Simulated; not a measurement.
**Li_La (−2) in a 64-atom cell of LiLaO2 (P2_1/c)**

Wanted: the geometry of Li_La at charge −2 in LiLaO2 (P2_1/c), and the states that it brings. We take a cell of 64 host atoms with 1 La taken out and 1 Li put in.

Method: plane-wave PAW DFT, PBEsol; relaxation and single points of a defect supercell at fixed charge in a uniform background.

## 1. The structure

The cell holds 64 atoms: 17 Li, 15 La and 32 O. Cell: a = 10.981 Å, b = 9.563 Å, c = 10.981 Å, α = 111.2°, β = 111.8°, γ = 111.1°. It derives from LiLaO2 (space group P2_1/c). Nearest the centre at fractional (0.313, 0.498, 0.614): Li17 at 0.00 Å, O61 at 2.41 Å, O49 at 2.45 Å, O46 at 2.46 Å, O34 at 2.48 Å, O57 at 2.50 Å, O40 at 2.53 Å, O41 at 2.54 Å. The cell carries charge −2.

Screening for the image-charge correction: ε∞ = (4.50, 4.58, 4.51), ε0 = principal values (19.87, 20.07, 24.42), from a response run on this crystal (DFPT, PBEsol) at that run's own cell.

The cell's shortest repeat is 9.6 Å.

## 2. Relaxing the atoms, PBEsol

Each atom starts 0.05 Å or so off its site in a random direction. Forces are taken at one point at (¼, ¼, ¼). The cell holds 2 electrons more than the neutral one, with a uniform background that keeps it neutral on the whole.

Contents of qm2.relax/input.yaml:

```yaml
crystal:
  lattice:
    - [-7.10172383, 6.15869257, 5.67639954]
    - [4.55785073, -6.15869257, 5.72242795]
    - [7.10172383, 6.15869257, -5.67639954]
  atoms:
    - { symbol: Li, position: [0.33570452, 0.3238903, 0.34722589] }
    - { symbol: Li, position: [0.33570452, 0.8238903, 0.84722589] }
    - { symbol: Li, position: [0.83570452, 0.3238903, 0.84722589] }
    - { symbol: Li, position: [0.83570452, 0.8238903, 0.34722589] }
    - { symbol: Li, position: [0.02333559, 0.4261097, 0.26181421] }
    - { symbol: Li, position: [0.02333559, 0.9261097, 0.76181421] }
    - { symbol: Li, position: [0.52333559, 0.4261097, 0.76181421] }
    - { symbol: Li, position: [0.52333559, 0.9261097, 0.26181421] }
    - { symbol: Li, position: [0.16429548, 0.1761097, 0.65277411] }
    - { symbol: Li, position: [0.16429548, 0.6761097, 0.15277411] }
    - { symbol: Li, position: [0.66429548, 0.1761097, 0.15277411] }
    - { symbol: Li, position: [0.66429548, 0.6761097, 0.65277411] }
    - { symbol: Li, position: [0.47666441, 0.0738903, 0.73818579] }
    - { symbol: Li, position: [0.47666441, 0.5738903, 0.23818579] }
    - { symbol: Li, position: [0.97666441, 0.0738903, 0.23818579] }
    - { symbol: Li, position: [0.97666441, 0.5738903, 0.73818579] }
    - { symbol: Li, position: [0.31346854, 0.49787746, 0.61403179] }
    - { symbol: La, position: [0.31346854, 0.99787746, 0.11403179] }
    - { symbol: La, position: [0.81346854, 0.49787746, 0.11403179] }
    - { symbol: La, position: [0.81346854, 0.99787746, 0.61403179] }
    - { symbol: La, position: [0.11615433, 0.25212254, 0.06559107] }
    - { symbol: La, position: [0.11615433, 0.75212254, 0.56559107] }
    - { symbol: La, position: [0.61615433, 0.25212254, 0.56559107] }
    - { symbol: La, position: [0.61615433, 0.75212254, 0.06559107] }
    - { symbol: La, position: [0.18653146, 0.00212254, 0.38596821] }
    - { symbol: La, position: [0.18653146, 0.50212254, 0.88596821] }
    - { symbol: La, position: [0.68653146, 0.00212254, 0.88596821] }
    - { symbol: La, position: [0.68653146, 0.50212254, 0.38596821] }
    - { symbol: La, position: [0.38384567, 0.24787746, 0.93440893] }
    - { symbol: La, position: [0.38384567, 0.74787746, 0.43440893] }
    - { symbol: La, position: [0.88384567, 0.24787746, 0.43440893] }
    - { symbol: La, position: [0.88384567, 0.74787746, 0.93440893] }
    - { symbol: O, position: [0.12729314, 0.05250471, 0.16469353] }
    - { symbol: O, position: [0.12729314, 0.55250471, 0.66469353] }
    - { symbol: O, position: [0.62729314, 0.05250471, 0.66469353] }
    - { symbol: O, position: [0.62729314, 0.55250471, 0.16469353] }
    - { symbol: O, position: [0.11218881, 0.19749529, 0.82478842] }
    - { symbol: O, position: [0.11218881, 0.69749529, 0.32478842] }
    - { symbol: O, position: [0.61218881, 0.19749529, 0.32478842] }
    - { symbol: O, position: [0.61218881, 0.69749529, 0.82478842] }
    - { symbol: O, position: [0.37270686, 0.44749529, 0.83530647] }
    - { symbol: O, position: [0.37270686, 0.94749529, 0.33530647] }
    - { symbol: O, position: [0.87270686, 0.44749529, 0.33530647] }
    - { symbol: O, position: [0.87270686, 0.94749529, 0.83530647] }
    - { symbol: O, position: [0.38781119, 0.30250471, 0.17521158] }
    - { symbol: O, position: [0.38781119, 0.80250471, 0.67521158] }
    - { symbol: O, position: [0.88781119, 0.30250471, 0.67521158] }
    - { symbol: O, position: [0.88781119, 0.80250471, 0.17521158] }
    - { symbol: O, position: [0.08328271, 0.18499896, 0.47130777] }
    - { symbol: O, position: [0.08328271, 0.68499896, 0.97130777] }
    - { symbol: O, position: [0.58328271, 0.18499896, 0.97130777] }
    - { symbol: O, position: [0.58328271, 0.68499896, 0.47130777] }
    - { symbol: O, position: [0.28630881, 0.06500104, 0.64828375] }
    - { symbol: O, position: [0.28630881, 0.56500104, 0.14828375] }
    - { symbol: O, position: [0.78630881, 0.06500104, 0.14828375] }
    - { symbol: O, position: [0.78630881, 0.56500104, 0.64828375] }
    - { symbol: O, position: [0.41671729, 0.31500104, 0.52869223] }
    - { symbol: O, position: [0.41671729, 0.81500104, 0.02869223] }
    - { symbol: O, position: [0.91671729, 0.31500104, 0.02869223] }
    - { symbol: O, position: [0.91671729, 0.81500104, 0.52869223] }
    - { symbol: O, position: [0.21369119, 0.43499896, 0.35171625] }
    - { symbol: O, position: [0.21369119, 0.93499896, 0.85171625] }
    - { symbol: O, position: [0.71369119, 0.43499896, 0.85171625] }
    - { symbol: O, position: [0.71369119, 0.93499896, 0.35171625] }
  host:
    repeats: [1, 1, 1]
    atoms:
      - { symbol: Li, position: [0.33570452, 0.3238903, 0.34722589] }
      - { symbol: Li, position: [0.33570452, 0.8238903, 0.84722589] }
      # ... 62 more atoms of the perfect host
total_charge: -2
basis:
  ecutwfc: 420
  xc_grid: 2
hamiltonian:
  xc: pbesol
kpoints:
  mp_grid: { grid: [1, 1, 1], shift: [0.25, 0.25, 0.25] }
scf:
  occupations: { method: fixed }
  max_iter: 100
output:
  forces: true
  charged_corrections:
    epsilon: [4.5, 4.58, 4.51]
    static_epsilon: [[20.94, 0.0, 1.74], [0.0, 19.87, 0.0], [1.74, 0.0, 23.55]]
    defect_position: [0.313469, 0.497877, 0.614032]
relax:
  f_tol: 0.02
  max_steps: 80
  random_displacement: { amplitude: 0.05, seed: 2455 }
checkpoint:
  write: "../qm2.relax.run"
  compress: false
  write_wavefunctions: true
  write_every: 100000
```

The run is started by

```bash
$ dft run input.yaml --threads 4 --pin off --max-ram 7536MiB --backend cpu --events-out ev --progress --plain --runs-dir out
```

Numbers of over 12 decimals in the logs are rounded to 6 here.

Log:

```text
[... repeated set-up lines and file paths are left out, and long positions are rounded to six places ...]
Engine: dft, aarch64-unknown-linux-gnu
Pseudopotentials: kind: paw
Pseudopotential: Li, paw, valence charge 3, recommended cutoff 420 eV (normal), Li.paw
Pseudopotential: La, paw, valence charge 11, recommended cutoff 420 eV (normal), La.paw
Pseudopotential: O, paw, valence charge 6, recommended cutoff 420 eV (normal), O.paw
Functional definition: PBEsol
  exchange = pbesol_x
  correlation = pbesol_c
Crystal: 64 atoms, lattice volume = 819.245 Å³
Basis set: ecut = 420 eV, 16015 PW (Γ), exchange–correlation on 150×128×150 points (8 copies of the dense FFT grid, shifted against one another)
Bands: 269, of which v1, the nominal top of the filled ones, is band 205 counted from 1 (204 counted from 0)
Symmetry: 1 space group operations
k-points: 1
Non-local potential: Li, projectors of the file, l = 0: 3, l = 1: 2, l = 2: 1
Non-local potential: La, projectors of the file, l = 0: 3, l = 1: 2, l = 2: 2, l = 3: 3
Non-local potential: O, projectors of the file, l = 0: 2, l = 1: 2, l = 2: 1
PAW form: soft (Blöchl's): semilocal exchange-correlation on the pseudo side does not see the compensation charge
PAW frozen core: La, regenerated for the run's functional, and the local potential with it (the file was generated under x = pbe(κ = 0.804, μ = 0.219515), c = pbe(β = 0.066725))
PAW frozen core: O, regenerated for the run's functional, and the local potential with it (the file was generated under x = pbe(κ = 0.804, μ = 0.219515), c = pbe(β = 0.066725))
PAW one-centre angular grid: Li, 110 points (default); XC on 64 Gauss nodes
PAW one-centre angular grid: La, 590 points (default); XC on 64 Gauss nodes
PAW one-centre angular grid: O, 110 points (default); XC on 64 Gauss nodes
Initial density: superposition of atomic densities (neutral atoms scaled as one to the charged cell's electrons: chi_scale 0, normalization atom), corrected by the library's trained network
Initial wavefunctions: pseudopotential atomic-orbital guess
Functional: x = pbesol(κ = 0.804, μ = 0.123457), c = pbesol(β = 0.046)
SCF iter   1: F=—  HF=-113893.402828 eV  |F-HF|=—  |Δ(HF+E_count)|=         —  Δρ=2.37e-2  dr2=4.00e0  ethr=1.77e-3  ⟨swp⟩=4.0  Hψ=798  notcnv=0  defer=61
preconditioner: auto → Resta (q_TF=auto, 2.431 Å⁻¹)  ε∞=5.1  [insulator: Δε(μ)=3.269 eV  Ē_g=11.935 eV  n_scr=194 (ndim 8)  ℏωp=24.1 eV  f_vac=0.003  ε∞_Penn≈5.1]
SCF iter   2: F=—  HF=-113892.574466 eV  |F-HF|=—  |Δ(HF+E_count)|=   8.28e-1  Δρ=7.68e-3  dr2=4.20e-1  ethr=9.76e-4  ⟨swp⟩=3.0  Hψ=454  notcnv=0  defer=61
SCF iter   3: F=—  HF=-113892.493283 eV  |F-HF|=—  |Δ(HF+E_count)|=   8.12e-2  Δρ=2.37e-3  dr2=5.85e-2  ethr=1.03e-4  ⟨swp⟩=3.0  Hψ=315  notcnv=0  defer=62
SCF iter   4: F=—  HF=-113892.486245 eV  |F-HF|=—  |Δ(HF+E_count)|=   7.04e-3  Δρ=7.64e-4  dr2=5.57e-3  ethr=1.43e-5  ⟨swp⟩=4.0  Hψ=364  notcnv=0  defer=62
SCF iter   5: F=—  HF=-113892.486309 eV  |F-HF|=—  |Δ(HF+E_count)|=   6.42e-5  Δρ=5.54e-4  dr2=2.40e-3  ethr=1.36e-6  ⟨swp⟩=2.0  Hψ=444  notcnv=0  defer=62
SCF iter   6: F=—  HF=-113892.486064 eV  |F-HF|=—  |Δ(HF+E_count)|=   2.45e-4  Δρ=1.07e-4  dr2=1.18e-4  ethr=5.86e-7  ⟨swp⟩=2.0  Hψ=361  notcnv=0  defer=62
SCF iter   7: F=—  HF=-113892.486094 eV  |F-HF|=—  |Δ(HF+E_count)|=   3.01e-5  Δρ=7.88e-5  dr2=4.88e-5  ethr=2.87e-8  ⟨swp⟩=2.0  Hψ=384  notcnv=0  defer=62
SCF iter   8: F=-113892.486087 eV  HF=-113892.486090 eV  |F-HF|=3.30e-6  |Δ(HF+E_count)|=   4.07e-6  Δρ=2.66e-5  dr2=5.79e-6  ethr=2.44e-9  ⟨swp⟩=3.0  Hψ=1032  notcnv=0
SCF 1 converged in 8 iterations: F = -113892.486087 eV  dr2 = 5.79e-6
  greatest PAW one-centre occupation: 1.000 electrons in one spin orbital (limit 2), on the Li atom at site 9 (counted from 0), in its partial waves of l = 0
relax step   1: F+E_penalty+E_count = -113892.48608690 eV  Δ(F+E_penalty+E_count) = +0.000e0 eV  max|allowed force component| = 2.050e0 eV/Å  Δτ_max = 0.0000 Å  (8 SCF iters, dr2 threshold 1.00e-5 eV, accepted)
[... the SCF cycles and remarks between the steps are left out from here to the last step ...]
relax step   2: F+E_penalty+E_count = -113893.59192314 eV  Δ(F+E_penalty+E_count) = -1.106e0 eV  max|allowed force component| = 1.400e0 eV/Å  Δτ_max = 0.1949 Å  (7 SCF iters, dr2 threshold 1.00e-4 eV, accepted)
relax step   3: F+E_penalty+E_count = -113894.16642819 eV  Δ(F+E_penalty+E_count) = -5.745e-1 eV  max|allowed force component| = 3.328e-1 eV/Å  Δτ_max = 0.1134 Å  (6 SCF iters, dr2 threshold 1.00e-4 eV, accepted)
relax step   4: F+E_penalty+E_count = -113894.32653313 eV  Δ(F+E_penalty+E_count) = -1.601e-1 eV  max|allowed force component| = 2.863e-1 eV/Å  Δτ_max = 0.2000 Å  (7 SCF iters, dr2 threshold 6.92e-6 eV, accepted)
relax step   5: F+E_penalty+E_count = -113894.49162915 eV  Δ(F+E_penalty+E_count) = -1.651e-1 eV  max|allowed force component| = 1.542e-1 eV/Å  Δτ_max = 0.1961 Å  (7 SCF iters, dr2 threshold 5.12e-6 eV, accepted)
relax step   6: F+E_penalty+E_count = -113894.53013334 eV  Δ(F+E_penalty+E_count) = -3.850e-2 eV  max|allowed force component| = 2.314e-1 eV/Å  Δτ_max = 0.2000 Å  (7 SCF iters, dr2 threshold 6.89e-6 eV, accepted)
relax step   7: F+E_penalty+E_count = -113894.59461545 eV  Δ(F+E_penalty+E_count) = -6.448e-2 eV  max|allowed force component| = 1.393e-1 eV/Å  Δτ_max = 0.2000 Å  (7 SCF iters, dr2 threshold 1.55e-5 eV, accepted)
relax step   8: F+E_penalty+E_count = -113894.61843433 eV  Δ(F+E_penalty+E_count) = -2.382e-2 eV  max|allowed force component| = 1.110e-1 eV/Å  Δτ_max = 0.1313 Å  (6 SCF iters, dr2 threshold 7.04e-6 eV, accepted)
relax step   9: F+E_penalty+E_count = -113894.62502430 eV  Δ(F+E_penalty+E_count) = -6.590e-3 eV  max|allowed force component| = 1.990e-1 eV/Å  Δτ_max = 0.1957 Å  (7 SCF iters, dr2 threshold 4.47e-6 eV, accepted)
relax step  10: F+E_penalty+E_count = -113894.64658776 eV  Δ(F+E_penalty+E_count) = -2.156e-2 eV  max|allowed force component| = 3.056e-2 eV/Å  Δτ_max = 0.0794 Å  (5 SCF iters, dr2 threshold 2.52e-5 eV, accepted)
relax step  11: F+E_penalty+E_count = -113894.64659641 eV  Δ(F+E_penalty+E_count) = -8.649e-6 eV  max|allowed force component| = 3.029e-2 eV/Å  Δτ_max = 0.0000 Å  (5 SCF iters, accepted)
relax step  12: F+E_penalty+E_count = -113894.64919102 eV  Δ(F+E_penalty+E_count) = -2.595e-3 eV  max|allowed force component| = 2.582e-2 eV/Å  Δτ_max = 0.0941 Å  (7 SCF iters, accepted)
relax step  13: F+E_penalty+E_count = -113894.65353766 eV  Δ(F+E_penalty+E_count) = -4.347e-3 eV  max|allowed force component| = 4.995e-2 eV/Å  Δτ_max = 0.1981 Å  (7 SCF iters, dr2 threshold 4.85e-7 eV, accepted)
relax step  14: F+E_penalty+E_count = -113894.65553309 eV  Δ(F+E_penalty+E_count) = -1.995e-3 eV  max|allowed force component| = 9.972e-3 eV/Å  Δτ_max = 0.0227 Å  (5 SCF iters, dr2 threshold 1.81e-6 eV, accepted)
iter 1 solved again at ethr=2.91e-10 eV; its pass at ethr=3.10e-3 eV (dr2=1.19e-6 eV) is discarded
SCF iter   1: F=—  HF=-113894.655495 eV  |F-HF|=—  |Δ(HF+E_count)|=         —  Δρ=1.23e-5  dr2=1.19e-6  ethr=2.91e-10  ⟨swp⟩=1.0  Hψ=612  notcnv=0  defer=57
SCF iter   2: F=—  HF=-113894.655534 eV  |F-HF|=—  |Δ(HF+E_count)|=   3.84e-5  Δρ=6.15e-6  dr2=3.45e-7  ethr=2.91e-10  ⟨swp⟩=2.0  Hψ=417  notcnv=0  defer=57
SCF iter   3: F=—  HF=-113894.655534 eV  |F-HF|=—  |Δ(HF+E_count)|=   7.09e-8  Δρ=3.51e-6  dr2=1.45e-7  ethr=8.42e-11  ⟨swp⟩=2.0  Hψ=302  notcnv=0  defer=57
SCF iter   4: F=-113894.655534 eV  HF=-113894.655534 eV  |F-HF|=1.47e-9  |Δ(HF+E_count)|=   7.02e-8  Δρ=8.14e-7  dr2=4.21e-9  ethr=2.44e-11  ⟨swp⟩=3.0  Hψ=683  notcnv=0
SCF 15 converged in 4 iterations: F = -113894.655534 eV  dr2 = 4.21e-9
relax step  15: F+E_penalty+E_count = -113894.65553365 eV  Δ(F+E_penalty+E_count) = -5.632e-7 eV  max|allowed force component| = 9.823e-3 eV/Å  Δτ_max = 0.0000 Å  (4 SCF iters, accepted)
NSCF: frozen V_eff on 1 k-points
the band table was solved once a step of the walk had ended and its energy, with any forces and stress, was formed, with the checks that follow a solve (1376 applications of the Hamiltonian). They found nothing against the state; [...]
SCF converged after 4 iterations
Free energy (F): -113894.655534 eV
Harris-Foulkes:  -113894.655534 eV  (|F-HF|=1.47e-9)
Internal energy: -113894.655534 eV  (E = F + TS)
E sigma→0 (E₀):  -113894.655534 eV
Fermi energy:    8.064195 eV
--- Per-component energies (eV) ---
  E_band       = -1471.467176
  E_kinetic    = 8922.997106
  E_local      = -16510.946789  (includes V_loc(G=0)·N_el)
  E_nonlocal   = 2459.915418
  E_hartree    = 5749.485489
  E_xc         = -4647.079611
  E_vxc        = -5513.345355  (∫ρ·V_xc dr)
  E_paw        = -85149.749739  (= ΣΔE_a)
  E_vpaw       = -2329.136740  (= ΣTr[D̂ρ^β])
  E_aug_tail   = 0.077647  (compensation charges beyond the density's cutoff)
  E_ewald      = -24723.026910
  E_core_change = 3.671855  (= ΣΔE_core)
  E_smearing   = -0.000000  (= −TS)
  E_closure    = 0.000000  (closes the sum)
  E_deformation_potential = -39.950957  (in the stress; not in F)
  Σ components = -113894.655534   (vs F -113894.655534, Δ=0.00e0)
--- Forces (eV/Å), atoms counted from 1 ---
  atom   1  Li     0.00604191     0.00526818    -0.00289470
  atom   2  Li    -0.00155200    -0.00040576    -0.00399512
  [... 4 atoms left out ...]
  atom   7  Li    -0.00511801    -0.00481618     0.00088977
  [... 9 atoms left out ...]
  atom  17  Li    -0.00407391    -0.00162917     0.00126062
  [... 16 atoms left out ...]
  atom  34  O      0.00344078    -0.00362144    -0.00057593
  [... 5 atoms left out ...]
  atom  40  O      0.00081604    -0.00152918     0.00419481
  atom  41  O     -0.00181182     0.00350397     0.00022989
  [... 4 atoms left out ...]
  atom  46  O     -0.00159019     0.00290698     0.00235280
  [... 2 atoms left out ...]
  atom  49  O     -0.00051052    -0.00382132    -0.00123586
  [... 7 atoms left out ...]
  atom  57  O     -0.00115415     0.00199751     0.00232219
  [... 3 atoms left out ...]
  atom  61  O     -0.00163451     0.00211198    -0.00197917
  [... 3 atoms left out ...]
  max |Σ_I F_I| component: 1.62e-5 eV/Å
--- Charged-cell corrections in eV (Makov–Payne, q = -2.000 e, ε = [[20.940, 0.000, 1.740], [0.000, 19.870, 0.000], [1.740, 0.000, 23.550]]) ---
  F (periodic)     = -113894.655534  (uncorrected; the corrections below are reported, never added to it)
  E_corr1          = +0.413392  (monopole, q²α_M/2ε̄L, of the cell on which ε is isotropic)
  F Makov-Payne    = -113894.242141  (F + E_corr1; no measured alignment; for a localised charge, not one spread in a band: unchecked)
  no potential alignment in this run, which stands beside a crystal: run the host's input off dft write-host-input, and read the two finished runs by dft place-levels (neither reads a slab, a wire or a sheet, whose cell leaves a vacuum)
--- Band table (eV) ---
  k-point 0: bands = ["-34.9477", "-34.6355", "-34.6338", "-34.6028", [... 261 left out ...] "13.5511", "13.5537", "13.5747", "13.5764"]
--- Relaxed structure (15 steps of the walk, 15 accepted, 0 SCFs on fresh bases) ---
  F+E_penalty+E_count = -113894.65553365 eV   max|allowed force component| = 9.823e-3 eV/Å
  atoms:
    - { symbol: Li, position: [0.320590, 0.324347, 0.353146] }
    - { symbol: Li, position: [0.332611, 0.801934, 0.833107] }
    [... 4 atoms left out ...]
    - { symbol: Li, position: [0.502109, 0.443427, 0.748352] }
    [... 9 atoms left out ...]
    - { symbol: Li, position: [0.233310, 0.447352, 0.545864] }
    [... 16 atoms left out ...]
    - { symbol: O, position: [0.120088, 0.552542, 0.662630] }
    [... 5 atoms left out ...]
    - { symbol: O, position: [0.631966, 0.709216, 0.840278] }
    - { symbol: O, position: [0.384172, 0.453895, 0.853242] }
    [... 4 atoms left out ...]
    - { symbol: O, position: [0.385839, 0.814514, 0.676219] }
    [... 2 atoms left out ...]
    - { symbol: O, position: [0.084788, 0.189694, 0.470866] }
    [... 7 atoms left out ...]
    - { symbol: O, position: [0.433241, 0.327804, 0.527997] }
    [... 3 atoms left out ...]
    - { symbol: O, position: [0.196572, 0.427063, 0.345525] }
    [... 3 atoms left out ...]
```

Wall time 2 min (4 threads of Arm Neoverse V2, shared host); peak memory 1.6 GiB; 7.6 min of CPU time.

Relaxation path:

```tsv
step	energy less that of the first step (eV)	largest force component (eV/Å)
1	0.0000	2.0501
2	-1.1058	1.4005
3	-1.6803	0.3328
4	-1.8404	0.2863
5	-2.0055	0.1542
6	-2.0440	0.2314
7	-2.1085	0.1393
8	-2.1323	0.1110
9	-2.1389	0.1990
10	-2.1605	0.0306
11	-2.1605	0.0303
12	-2.1631	0.0258
13	-2.1675	0.0500
14	-2.1694	0.0100
15	-2.1694	0.0098
```

The atoms that moved most (Å, from the sites as typed, ahead of the random displacement, the mean shift of all atoms taken out):

```tsv
atom	dx	dy	dz	length
Li17	-0.145	-0.595	-0.355	0.708
Li12	-0.103	-0.096	-0.680	0.694
Li5	-0.144	0.022	-0.481	0.502
Li7	0.134	-0.313	0.057	0.345
Li9	0.024	0.010	0.233	0.234
Li1	0.152	-0.052	-0.114	0.197
Li2	-0.178	0.037	-0.061	0.192
O57	-0.064	0.026	0.173	0.187
```

The largest force component ends at 0.0098 eV/Å, within the tolerance of 0.02 eV/Å. The energy fell by 2.17 eV, counted from the randomly displaced start.

Neighbours of Li17 at the end:

```tsv
atom	distance (Å)
O61	2.004
O49	2.012
O34	2.313
Li1	2.701
O46	2.744
O57	2.851
Li15	2.986
Li7	2.988
Li5	3.003
Li9	3.004
```

[end of part 1 of 2]

[Logs are printed without paths, hosts, clocks, repeated set-up lines and the standing remarks that a program may print on its own settings, such as how far it seeks lower states.]

[Hosts, paths, dates, database ids (printed as entryN), source tags and the programs' standing remarks are cut or masked in the printed files.]

[A defect's name tells the site on which it was built; relaxed atoms can leave that site.]

[For some hosts the program warned that the k-mesh of the response run may be too coarse for force constants and the static dielectric constant; such warnings are not shown here.]
